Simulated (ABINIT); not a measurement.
GaP (F-43m), treated twice.

```xyz
2
Lattice="0.0000 2.7252 2.7252 2.7252 0.0000 2.7252 2.7252 2.7252 0.0000" Properties=species:S:1:pos:R:3 pbc="T T T"
Ga    0.0000    0.0000    0.0000
P     1.3626    1.3626    1.3626
```

The cell and positions come from the Crystallography Open Database and are kept as given unless a step says otherwise.

The first (ABINIT, G0W0 on PBE, norm-conserving files, 4×4×4 mesh, 161 bands, screening to 195.9 eV, Godby-Needs plasmon pole) moved the gap on the mesh from 1.65 eV to 2.26 eV.

What gap does the second give (ABINIT, evGW0 on PBE, norm-conserving files, 4×4×4 mesh, 161 bands, screening to 195.9 eV, Godby-Needs plasmon pole, carried to self-consistency)?

2.35 eV, that is +0.09 eV from the first. Updating the levels in G widens the gap a little.

A denser mesh or path gives a starting gap of 1.59 eV: the GW mesh misses a band edge, so its gaps are not the fundamental one.

The 4×4×4 mesh is coarse for this cell, which bears on the long-range parts of exchange and screening.

Measured cost of this study's runs, whether or not they are used above (ABINIT, PBE, GaP, 2 atoms, cutoff 45 Ha), all on 4 MPI ranks of Arm Neoverse V1, shared host:

| run | k-mesh | bands | screening cutoff | frequencies | runs | wall time |
| --- | --- | --- | --- | --- | --- | --- |
| SCF | 6×6×6 | – | – | – | 1 | 17 s |
| states at fixed density | 4×4×4 | 169 | – | – | 1 | 1.7 min |
| screening | 4×4×4 | 161 | 7.2 Ha | plasmon pole | 1 | 61 s |
| G0W0 self-energy | 4×4×4 | 161 | 7.2 Ha | plasmon pole | 1 | 19 s |
| evGW0 self-energy, one cycle | 4×4×4 | 161 | 7.2 Ha | plasmon pole | 4 | 2.6 min each |

Each time is that of one step. Some steps read the files of earlier runs, which need not all be listed here.

[Paths, hosts, dates, memory and timing lines, banners, echoed tables and standing remarks are left out of the program output.]

[Logs are printed without paths, hosts, clocks, repeated set-up lines and the standing remarks that a program may print on its own settings, such as how far it seeks lower states.]

[Runs of the session that timed out or met a known fault of the program may be left out.]

[Hosts, paths, dates, database ids (printed as entryN), source tags and the programs' standing remarks are cut or masked in the printed files.]

[G0W0 gaps are taken among the corrected bands and points alone; a level outside them can change the order at an edge.]

[Where the unnamed code stands beside ABINIT at settings called matched, ABINIT's density can come from a denser mesh and the files from another edition; pairs whose starting gaps differed by over 0.03 eV were left out, so agreement reads better than it is.]
